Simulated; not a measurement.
**ZnGeN2 (Pna2_1): converging the G0W0 gap**

Wanted: a G0W0 gap for ZnGeN2 (Pna2_1) that is converged in bands and cutoff, or an estimate of the limit.

Calculated with an electronic-structure code; G0W0 on LDA, plane waves, PAW; PAW set soft_1.

**1. The starting structure**

It takes space group Pna2_1 (No. 33, orthorhombic). Conventional cell: a = 5.454 Å, b = 6.441 Å, c = 5.194 Å, α = 90.00°, β = 90.00°, γ = 90.00°. Zn has 4 N at 2.03 to 2.05 Å nearest. Ge has 4 N at 1.86 to 1.87 Å nearest. Nearest to N lie 2 Ge at 1.86 to 1.87 Å and 2 Zn at 2.03 to 2.04 Å. Nearest to N lie 2 Ge at 1.87 Å and 2 Zn at 2.04 to 2.05 Å. Farther neighbours and most contacts between anions are not listed.

Coordinates:

```cif
data_structure
_symmetry_space_group_name_H-M 'Pna2_1'
_symmetry_Int_Tables_number 33
_cell_length_a 5.4540
_cell_length_b 6.4410
_cell_length_c 5.1940
_cell_angle_alpha 90.000
_cell_angle_beta 90.000
_cell_angle_gamma 90.000
_cell_volume 182.46
loop_
_atom_site_label
_atom_site_type_symbol
_atom_site_symmetry_multiplicity
_atom_site_Wyckoff_symbol
_atom_site_fract_x
_atom_site_fract_y
_atom_site_fract_z
_atom_site_occupancy
Zn1 Zn 4 a 0.08435 0.62488 0.99947 1
Ge1 Ge 4 a 0.07710 0.12543 0.99979 1
N1 N 4 a 0.06674 0.11095 0.35974 1
N2 N 4 a 0.09677 0.63938 0.39100 1
```

Geometry: measured cell, ions relaxed with LDA. The runs that relaxed it are not among those shown.

**2. 164 empty bands, screening to 54 eV**

Now the one-shot GW correction: screening in the RPA, then the self-energy of the levels asked for. This step takes PAW set soft_1 files.

input.yaml reads:

```yaml
crystal:
  lattice:
    - [5.454, 0.0, 0.0]
    - [0.0, 6.441, 0.0]
    - [0.0, 0.0, 5.194]
  atoms:
    - { symbol: Zn, position: [0.0843486068, 0.6248769667, -0.0005275035] }
    - { symbol: Zn, position: [0.9156513932, 0.3751230333, 0.4994724965] }
    - { symbol: Zn, position: [0.4156513932, 0.1248769667, 0.4994724965] }
    - { symbol: Zn, position: [0.5843486068, 0.8751230333, -0.0005275035] }
    - { symbol: Ge, position: [0.0770975227, 0.1254331051, -0.0002109322] }
    - { symbol: Ge, position: [0.9229024773, 0.8745668949, 0.4997890678] }
    - { symbol: Ge, position: [0.4229024773, 0.6254331051, 0.4997890678] }
    - { symbol: Ge, position: [0.5770975227, 0.3745668949, -0.0002109322] }
    - { symbol: "N", position: [0.0667369332, 0.1109544762, 0.3597355491] }
    - { symbol: "N", position: [0.9332630668, 0.8890455238, 0.8597355491] }
    - { symbol: "N", position: [0.4332630668, 0.6109544762, 0.8597355491] }
    - { symbol: "N", position: [0.5667369332, 0.3890455238, 0.3597355491] }
    - { symbol: "N", position: [0.0967660613, 0.6393794508, 0.3910028866] }
    - { symbol: "N", position: [0.9032339387, 0.3606205492, 0.8910028866] }
    - { symbol: "N", position: [0.4032339387, 0.1393794508, 0.8910028866] }
    - { symbol: "N", position: [0.5967660613, 0.8606205492, 0.3910028866] }
kpoints:
  mp_grid: { grid: [4, 2, 4] }
hamiltonian:
  xc: lda
  pseudopotentials: { kind: paw, paw: { folder: soft_1 }, xc_functional: pbe }
scf:
  occupations: { method: fixed }
gw:
  n_empty_bands: 164
  ecut_chi: 54
  qp_bands: [v4, c4]
  qp_kpoints: band_edges
  screening: { model: contour_deformation }
```

Started as:

```bash
> dft run input.yaml --threads 3 --pin off --max-ram 92160MiB --backend cuda --events-out ev --progress --plain --runs-dir out --devices 1 --max-vram 13GiB
```

Numbers of over 12 decimals in the logs are rounded to 6 here.

Log:

```text
GPUs: using 1 of 1 available (devices: 1).
Engine: dft, x86_64-unknown-linux-gnu
Pseudopotentials: kind: paw
Pseudopotential: Zn, paw, valence charge 12, recommended cutoff 420 eV (normal), soft_1/Zn.paw
Pseudopotential: Ge, paw, valence charge 14, recommended cutoff 420 eV (normal), soft_1/Ge.paw
Pseudopotential: N, paw, valence charge 5, recommended cutoff 420 eV (normal), soft_1/N.paw
Functional definition: SPW92
  exchange = slater_x
  correlation = pw_c
device memory: the entry about to start is reckoned to put 4.4 GiB on a device that reports 35.1 GiB free (of which the cap on the GPU budget leaves the run 13.0 GiB)
GPU FFT provider: cuFFT
GPU libraries: cuBLAS 13.8.2, cuFFT 12.4.0, cuSOLVER 12.3.4
Crystal: 16 atoms, lattice volume = 182.461 Å³
Basis set: ecut = 420 eV, 3603 PW (Γ)
Bands: 88, of which v1, the nominal top of the filled ones, is band 72 counted from 1 (71 counted from 0)
Symmetry: 4 space group operations
Space group: Pna21 (ITA 33), of the structure as read, at distance tolerance 5.7e-5 Å
k-points: 18 of 32 (time reversal used)
Non-local potential: Zn, projectors of the file, l = 0: 2, l = 1: 2, l = 2: 3, l = 3: 1
Non-local potential: Ge, projectors of the file, l = 0: 2, l = 1: 2, l = 2: 3, l = 3: 1
Non-local potential: N, projectors of the file, l = 0: 2, l = 1: 2, l = 2: 1
PAW form: soft (Blöchl's): semilocal exchange-correlation on the pseudo side does not see the compensation charge
PAW frozen core: Zn, regenerated for the run's functional, and the local potential with it (the file was generated under x = pbe(κ = 0.804, μ = 0.219515), c = pbe(β = 0.066725))
PAW frozen core: Ge, regenerated for the run's functional, and the local potential with it (the file was generated under x = pbe(κ = 0.804, μ = 0.219515), c = pbe(β = 0.066725))
PAW frozen core: N, regenerated for the run's functional, and the local potential with it (the file was generated under x = pbe(κ = 0.804, μ = 0.219515), c = pbe(β = 0.066725))
PAW one-centre angular grid: Zn, 590 points (default); XC on 64 Gauss nodes
PAW one-centre angular grid: Ge, 590 points (default); XC on 64 Gauss nodes
PAW one-centre angular grid: N, 110 points (default); XC on 64 Gauss nodes
Initial density: superposition of atomic densities (chi_scale 0.1, normalization cell, long waves kept (reshape's long-wave potential 0.03 eV rms))
Initial wavefunctions: pseudopotential atomic-orbital guess
GPU buffer pool allocated for 64800 grid points (all kernels)
GPU transforms: local potential and band sums: pruned to the plane-wave sphere, on 40×45×36
Functional: x = slater, c = lda
SCF iter   1: F=—  HF=-32848.884556 eV  |F-HF|=—  |Δ(HF+E_count)|=         —  Δρ=9.73e-2  dr2=1.65e1  ethr=3.10e-3  ⟨swp⟩=4.5  Hψ=5519  notcnv=0  defer=228
preconditioner: auto → Resta (q_TF=auto, 2.623 Å⁻¹)  ε∞=4.6  [insulator: Δε(μ)=2.630 eV  Ē_g=17.503 eV  n_scr=60 (ndim 8)  ℏωp=33.0 eV  f_vac=0.000  ε∞_Penn≈4.6]
SCF iter   2: F=—  HF=-32844.444825 eV  |F-HF|=—  |Δ(HF+E_count)|=    4.44e0  Δρ=3.59e-2  dr2=1.41e0  ethr=3.10e-3  ⟨swp⟩=2.6  Hψ=2890  notcnv=0  defer=232
SCF iter   3: F=—  HF=-32844.073112 eV  |F-HF|=—  |Δ(HF+E_count)|=   3.72e-1  Δρ=1.82e-2  dr2=4.30e-1  ethr=9.79e-4  ⟨swp⟩=2.0  Hψ=2486  notcnv=0  defer=246
SCF iter   4: F=—  HF=-32844.006113 eV  |F-HF|=—  |Δ(HF+E_count)|=   6.70e-2  Δρ=1.07e-2  dr2=1.10e-1  ethr=2.98e-4  ⟨swp⟩=2.0  Hψ=2206  notcnv=0  defer=246
SCF iter   5: F=—  HF=-32843.973485 eV  |F-HF|=—  |Δ(HF+E_count)|=   3.26e-2  Δρ=2.42e-3  dr2=7.18e-3  ethr=7.64e-5  ⟨swp⟩=2.0  Hψ=2622  notcnv=0  defer=244
SCF iter   6: F=—  HF=-32843.974325 eV  |F-HF|=—  |Δ(HF+E_count)|=   8.41e-4  Δρ=7.61e-4  dr2=6.09e-4  ethr=4.99e-6  ⟨swp⟩=2.0  Hψ=2756  notcnv=0  defer=250
SCF iter   7: F=—  HF=-32843.973664 eV  |F-HF|=—  |Δ(HF+E_count)|=   6.61e-4  Δρ=2.77e-4  dr2=8.53e-5  ethr=4.23e-7  ⟨swp⟩=2.0  Hψ=2738  notcnv=0  defer=250
SCF iter   8: F=—  HF=-32843.973730 eV  |F-HF|=—  |Δ(HF+E_count)|=   6.63e-5  Δρ=7.68e-5  dr2=8.09e-6  ethr=5.92e-8  ⟨swp⟩=2.0  Hψ=2552  notcnv=0  defer=162
SCF iter   9: F=—  HF=-32843.973731 eV  |F-HF|=—  |Δ(HF+E_count)|=   2.45e-7  Δρ=2.21e-5  dr2=4.93e-7  ethr=5.62e-9  ⟨swp⟩=2.0  Hψ=2172  notcnv=0  defer=162
SCF iter  10: F=—  HF=-32843.973731 eV  |F-HF|=—  |Δ(HF+E_count)|=   1.80e-7  Δρ=1.09e-5  dr2=2.26e-7  ethr=6.94e-11  ⟨swp⟩=11.3  Hψ=6527  notcnv=0
SCF iter  11: F=-32843.973731 eV  HF=-32843.973731 eV  |F-HF|=7.39e-9  |Δ(HF+E_count)|=   4.31e-8  Δρ=2.98e-6  dr2=1.54e-8  ethr=6.94e-11  ⟨swp⟩=1.0  Hψ=3968  notcnv=0
SCF 1 converged in 11 iterations: F = -32843.973731 eV  dr2 = 1.54e-8
  greatest PAW one-centre occupation: 0.999 electrons in one spin orbital (limit 2), on the Ge atom at site 6 (counted from 0), in its partial waves of l = 2
device memory: the entry about to start is reckoned to put 5.4 GiB (of the 5.6 GiB reckoned in all, the device holds 0.1 GiB already) on a device that reports 34.7 GiB free (of which the cap on the GPU budget leaves the run 12.9 GiB)
NSCF: frozen V_eff on 18 k-points
the band table was solved once the SCF had ended and its energy, with any forces and stress, was formed, with the checks that follow a solve (5821 applications of the Hamiltonian). They found nothing against the state; the energy, forces and stress were not computed again (output.eigenvalues in the input reference)
device memory: the entry about to start is reckoned to put 4.9 GiB on a device that reports 35.7 GiB free (of which the cap on the GPU budget leaves the run 13.0 GiB)
NSCF: frozen V_eff on 18 k-points
G₀W₀ screening: q 1/18
[... further progress lines ...]
SCF converged after 11 iterations
Free energy (F): -32843.973731 eV
Harris-Foulkes:  -32843.973731 eV  (|F-HF|=7.39e-9)
Internal energy: -32843.973731 eV  (E = F + TS)
E sigma→0 (E₀):  -32843.973731 eV
Fermi energy:    9.339304 eV
--- Per-component energies (eV) ---
  E_band       = -219.890214
  E_kinetic    = 1990.674333
  E_local      = -16624.795808  (includes V_loc(G=0)·N_el)
  E_nonlocal   = 4491.725488
  E_hartree    = 7035.381020
  E_xc         = -1062.695765
  E_vxc        = -1063.685611  (∫ρ·V_xc dr)
  E_paw        = -16015.526482  (= ΣΔE_a)
  E_vpaw       = -3084.577311  (= ΣTr[D̂ρ^β])
  E_aug_tail   = 0.005721  (compensation charges beyond the density's cutoff)
  E_ewald      = -12673.244471
  E_core_change = 14.502232  (= ΣΔE_core)
  E_smearing   = -0.000000  (= −TS)
  E_closure    = -0.000000  (closes the sum)
  Σ components = -32843.973731   (vs F -32843.973731, Δ=0.00e0)
--- Band table (eV; the first three rows and the last of 18) ---
  k-point 0: bands = [... 68 lower, 8.8146, 9.2447, 9.2720, 9.3393, 11.1758, 13.4392, 14.2077, 14.4799, ... 12 higher]
  k-point 1: bands = [... 68 lower, 8.7950, 8.8283, 9.1281, 9.2155, 12.2898, 13.3627, 13.4615, 14.1906, ... 12 higher]
  k-point 2: bands = [... 68 lower, 8.8894, 8.8894, 8.9661, 8.9661, 13.2571, 13.2571, 13.5637, 13.5637, ... 12 higher]
  k-point 17: bands = [... 68 lower, 8.3403, 8.3403, 8.4996, 8.4996, 14.0953, 14.0953, 14.3628, 14.3628, ... 12 higher]
--- G₀W₀: contour deformation, 6 samples at zero and on the imaginary axis and 1 off it, 32 q-points, 164 empty bands' worth ---
  eigenvalues of the whole cell's RPA ε∞ on this k-mesh (on a slab, of 1 + 4πα/V) = 6.3625, 6.4236, 6.8047; static W/v taken at q = 0 is 0.151113
  gw.qp_kpoints: band_edges: 13 of 18 stored k-points solved, in 1 pass; an edge of the gap read off the rows below is read off those points alone
    valence top: of the k-points left out ik 8 came nearest to being solved in a further pass, in band 72 (counted from 1, as in the quasiparticle table): it holds the edge there only if its correction is more favourable than any solved in that band by at least 0.577 eV; those differ by 0.195 eV
    conduction bottom: of the k-points left out ik 4 came nearest to being solved in a further pass, in band 73 (counted from 1, as in the quasiparticle table): it holds the edge there only if its correction is more favourable than any solved in that band by at least 2.282 eV; those differ by 0.468 eV
    ik  band        ε_KS         Σx   Σc(E_QP)       V_xc       Z   E_QP_lin       E_QP  E_QP is
     0    69      8.8146   -26.1946     4.1712   -21.7181  0.7696     8.5079     8.5092  root
     0    70      9.2447   -25.6949     3.7044   -21.9258  0.7750     9.1799     9.1799  root
     0    71      9.2720   -25.9817     3.8346   -22.0459  0.7741     9.1706     9.1708  root
     0    72      9.3393   -25.8968     3.7225   -22.0964  0.7752     9.2613     9.2614  root
     0    73     11.1758   -11.8588    -3.4787   -16.4303  0.8084    12.2851    12.2687  root
     0    74     13.4392   -11.0113    -4.1370   -16.6039  0.8064    14.9391    14.8947  root
     0    75     14.2077    -9.5533    -4.1394   -14.8294  0.8113    15.3667    15.3443  root
     0    76     14.4799   -11.1969    -4.3970   -17.1390  0.7942    16.0871    16.0249  root
     1    69      8.7950   -25.8903     4.0712   -21.5574  0.7706     8.5325     8.5335  root
     1    70      8.8283   -25.6804     4.1093   -21.3538  0.7696     8.6103     8.6110  root
     1    71      9.1281   -25.9397     3.8910   -21.9219  0.7733     9.0011     9.0014  root
     1    72      9.2155   -25.7956     3.7844   -21.9064  0.7744     9.1106     9.1107  root
     1    73     12.2898   -12.4171    -3.4332   -17.0930  0.7991    13.5574    13.5325  root
     1    74     13.3627   -10.3218    -3.9542   -15.4343  0.8110    14.5430    14.5209  root
     1    75     13.4615   -11.1089    -4.1283   -16.7024  0.8039    14.9727    14.9267  root
     1    76     14.1906    -9.7883    -4.0969   -15.0489  0.8082    15.3786    15.3543  root
     2    69      8.8894   -25.6805     4.0306   -21.4499  0.7708     8.6889     8.6895  root
     2    70      8.8894   -25.6805     4.0306   -21.4499  0.7708     8.6889     8.6895  root
     2    71      8.9661   -25.7322     3.9182   -21.6410  0.7725     8.7926     8.7931  root
     2    72      8.9661   -25.7322     3.9182   -21.6410  0.7725     8.7926     8.7931  root
     2    73     13.2571   -11.2969    -4.0301   -16.7396  0.7995    14.7105    14.6697  root
     2    74     13.2571   -11.2969    -4.0301   -16.7396  0.7995    14.7105    14.6697  root
     2    75     13.5637   -10.0677    -3.9715   -15.1866  0.8101    14.7330    14.7110  root
     2    76     13.5637   -10.0677    -3.9715   -15.1866  0.8101    14.7330    14.7110  root
[...]
16    69      8.3965   -25.1164     4.0911   -20.7523  0.7679     8.1225     8.1236  root
    16    70      8.5366   -25.4656     4.0617   -21.1498  0.7696     8.2816     8.2826  root
    16    71      8.6474   -25.5042     4.0629   -21.2014  0.7692     8.4067     8.4075  root
    16    72      8.8583   -25.4893     4.0575   -21.2013  0.7698     8.6271     8.6279  root
    16    73     13.8611   -10.8991    -4.1569   -16.4405  0.7995    15.2857    15.2456  root
    16    74     13.9297   -10.8918    -4.1552   -16.4329  0.7992    15.3554    15.3156  root
    16    75     13.9890   -10.7145    -4.0555   -16.1371  0.8015    15.3935    15.3560  root
    16    76     14.2472   -10.4057    -4.1485   -15.8998  0.7991    15.6294    15.5928  root
```

The job ended after 24 s (1 × NVIDIA H100 80GB HBM3 (shared by 6 runs) with 3 threads of AMD EPYC 7R13 (Zen 3), shared host; peak memory 1.5 GiB; 34 s of CPU time).

Reading the cycles: dr2 is the Hartree energy of the density residual (eV), the measure of convergence; HF is the Harris–Foulkes estimate of the energy, which meets the free energy F at convergence.

This step gave:

| Item | Value |
| --- | --- |
| bands summed | 236 |
| RPA ε∞ on this mesh (eigenvalues) | 6.362, 6.424, 6.805 |
| plane waves in the screening matrix | 155 |
| q-points in the mesh | 32 |
| G0W0 gap on the mesh | 3.007 eV |
| k of the valence top | 0, 0, 0 |
| k of the conduction bottom | 0, 0, 0 |
| starting gap on the mesh | 1.837 eV |
| Z at the valence top | 0.7752 |
| Z at the conduction bottom | 0.8084 |
| least direct G0W0 gap on the computed points | 3.007 eV |

The gap on the mesh goes from 1.84 eV to 3.01 eV, a correction of +1.17 eV. Between the two edge states, bare exchange in place of the xc potential would open the gap by 8.37 eV, and correlation takes back 7.20 eV.

**3. 465 empty bands, screening to 108 eV**

Bands and screening cutoff are moved together, since each hides the error of the other.

input.yaml, as its differences from that of step 2:

```diff
@@ -30,4 +30,4 @@
 gw:
-  n_empty_bands: 164
-  ecut_chi: 54
+  n_empty_bands: 465
+  ecut_chi: 108
   qp_bands: [v4, c4]
```

Log:

```text
GPUs: using 1 of 1 available (devices: 1).
[...]
GPU FFT provider: cuFFT
GPU libraries: cuBLAS 13.8.2, cuFFT 12.4.0, cuSOLVER 12.3.4
Crystal: 16 atoms, lattice volume = 182.461 Å³
Basis set: ecut = 420 eV, 3603 PW (Γ)
Bands: 88, of which v1, the nominal top of the filled ones, is band 72 counted from 1 (71 counted from 0)
Symmetry: 4 space group operations
[...]
k-points: 18 of 32 (time reversal used)
[...]
GPU buffer pool allocated for 64800 grid points (all kernels)
[...]
SCF iter   1: F=—  HF=-32848.884556 eV  |F-HF|=—  |Δ(HF+E_count)|=         —  Δρ=9.73e-2  dr2=1.65e1  ethr=3.10e-3  ⟨swp⟩=4.5  Hψ=5519  notcnv=0  defer=228
[...]
SCF iter  11: F=-32843.973731 eV  HF=-32843.973731 eV  |F-HF|=7.39e-9  |Δ(HF+E_count)|=   4.31e-8  Δρ=2.98e-6  dr2=1.54e-8  ethr=6.94e-11  ⟨swp⟩=1.0  Hψ=3968  notcnv=0
SCF 1 converged in 11 iterations: F = -32843.973731 eV  dr2 = 1.54e-8
[...]
NSCF: frozen V_eff on 18 k-points
[...]
G₀W₀ screening: q 1/18
[... further progress lines ...]
SCF converged after 11 iterations
Free energy (F): -32843.973731 eV
[...]
Internal energy: -32843.973731 eV  (E = F + TS)
E sigma→0 (E₀):  -32843.973731 eV
Fermi energy:    9.339304 eV
[...]
--- Band table (eV; the first three rows and the last of 18) ---
  k-point 0: bands = [... 68 lower, 8.8146, 9.2447, 9.2720, 9.3393, 11.1758, 13.4392, 14.2077, 14.4799, ... 12 higher]
  k-point 1: bands = [... 68 lower, 8.7950, 8.8283, 9.1281, 9.2155, 12.2898, 13.3627, 13.4615, 14.1906, ... 12 higher]
  k-point 2: bands = [... 68 lower, 8.8894, 8.8894, 8.9661, 8.9661, 13.2571, 13.2571, 13.5637, 13.5637, ... 12 higher]
  k-point 17: bands = [... 68 lower, 8.3403, 8.3403, 8.4996, 8.4996, 14.0953, 14.0953, 14.3628, 14.3628, ... 12 higher]
[...]
bands read: the sum over 537 bands ends inside a degenerate multiplet in 12 slots, whose members it reads at an even weight; the widest, k=14: bands 537 to 540 (counted from 1) at 1/4 each
[...]
0    69      8.8146   -26.1946     3.9535   -21.7181  0.7636     8.2875     8.2916  root
     0    70      9.2447   -25.6949     3.4037   -21.9258  0.7686     8.8775     8.8792  root
     0    71      9.2720   -25.9817     3.5435   -22.0459  0.7678     8.8775     8.8796  root
     0    72      9.3393   -25.8968     3.4292   -22.0964  0.7686     8.9663     8.9681  root
     0    73     11.1758   -11.8588    -3.7112   -16.4303  0.8014    12.0448    12.0362  root
     0    74     13.4392   -11.0113    -4.4868   -16.6039  0.8022    14.5641    14.5450  root
     0    75     14.2077    -9.5533    -4.4064   -14.8294  0.8098    15.0887    15.0773  root
     0    76     14.4799   -11.1969    -4.7727   -17.1390  0.7893    15.6746    15.6492  root
[...]
16    73     13.8611   -10.8991    -4.4947   -16.4405  0.7949    14.9256    14.9078  root
    16    74     13.9297   -10.8918    -4.4952   -16.4329  0.7947    14.9938    14.9756  root
    16    75     13.9890   -10.7145    -4.4052   -16.1371  0.7977    15.0229    15.0062  root
    16    76     14.2472   -10.4057    -4.4904   -15.8998  0.7952    15.2676    15.2509  root
```

Wall time 42 s (1 × NVIDIA H100 80GB HBM3 (shared by 6 runs) with 3 threads); peak memory 2.4 GiB; 62 s of CPU time.

This step gave:

- bands summed: 537
- RPA ε∞ on this mesh (eigenvalues): 6.230, 6.303, 6.656
- plane waves in the screening matrix: 463
- q-points in the mesh: 32
- G0W0 gap on the mesh: 3.068 eV
- k of the valence top: 0, 0, 0
- k of the conduction bottom: 0, 0, 0
- starting gap on the mesh: 1.837 eV
- Z at the valence top: 0.7686
- Z at the conduction bottom: 0.8014
- least direct G0W0 gap on the computed points: 3.068 eV

Against the run with 4×2×4 mesh, 164 empty bands, screening to 54 eV, PAW set soft_1 files, the gap moves by +0.06 eV.

**4. 1000 empty bands, screening to 180 eV**

input.yaml, as its differences from that of step 3:

```diff
@@ -30,4 +30,4 @@
 gw:
-  n_empty_bands: 465
-  ecut_chi: 108
+  n_empty_bands: 1000
+  ecut_chi: 180.0
   qp_bands: [v4, c4]
```

Log:

```text
GPUs: using 1 of 1 available (devices: 1).
[...]
GPU FFT provider: cuFFT
GPU libraries: cuBLAS 13.8.2, cuFFT 12.4.0, cuSOLVER 12.3.4
Crystal: 16 atoms, lattice volume = 182.461 Å³
Basis set: ecut = 420 eV, 3603 PW (Γ)
Bands: 88, of which v1, the nominal top of the filled ones, is band 72 counted from 1 (71 counted from 0)
Symmetry: 4 space group operations
[...]
k-points: 18 of 32 (time reversal used)
[...]
0    76     14.4799   -11.1969    -5.0199   -17.1390  0.7875    15.4162    15.4020  root
[...]
16    73     13.8611   -10.8991    -4.7251   -16.4405  0.7931    14.6871    14.6773  root
    16    74     13.9297   -10.8918    -4.7273   -16.4329  0.7929    14.7532    14.7435  root
    16    75     13.9890   -10.7145    -4.6215   -16.1371  0.7962    14.7992    14.7900  root
    16    76     14.2472   -10.4057    -4.6925   -15.8998  0.7936    15.0584    15.0488  root
[key lines of the parts left out:]
SCF converged after 11 iterations
Free energy (F): -32843.973731 eV
Fermi energy:    9.339304 eV
```

Run time: 3.5 min. Hardware: 1 × NVIDIA H100 80GB HBM3 (shared by 6 runs) with 3 threads; peak memory 5.1 GiB; 6.2 min of CPU time.

Numbers from this step:

| Item | Value |
| --- | --- |
| bands summed | 1072 |
| RPA ε∞ on this mesh (eigenvalues) | 6.201, 6.266, 6.621 |
| plane waves in the screening matrix | 979 |
| G0W0 gap on the mesh | 3.056 eV |
| k of the valence top | 0, 0, 0 |
| k of the conduction bottom | 0, 0, 0 |
| starting gap on the mesh | 1.837 eV |
| least direct G0W0 gap on the computed points | 3.056 eV |

Against the run with 4×2×4 mesh, 465 empty bands, screening to 108 eV, PAW set soft_1 files, the gap moves by −0.012 eV.

(Continued in part 2 of 2.)

[Paths, hosts, dates, memory and timing lines, banners, echoed tables and standing remarks are left out of the program output.]

[Logs are printed without paths, hosts, clocks, repeated set-up lines and the standing remarks that a program may print on its own settings, such as how far it seeks lower states.]

[Runs of the session that timed out or met a known fault of the program may be left out.]

[Cells called generated may have been cut or substituted from an entry of the Crystallography Open Database or the Materials Project.]

[Hosts, paths, dates, database ids (printed as entryN), source tags and the programs' standing remarks are cut or masked in the printed files.]
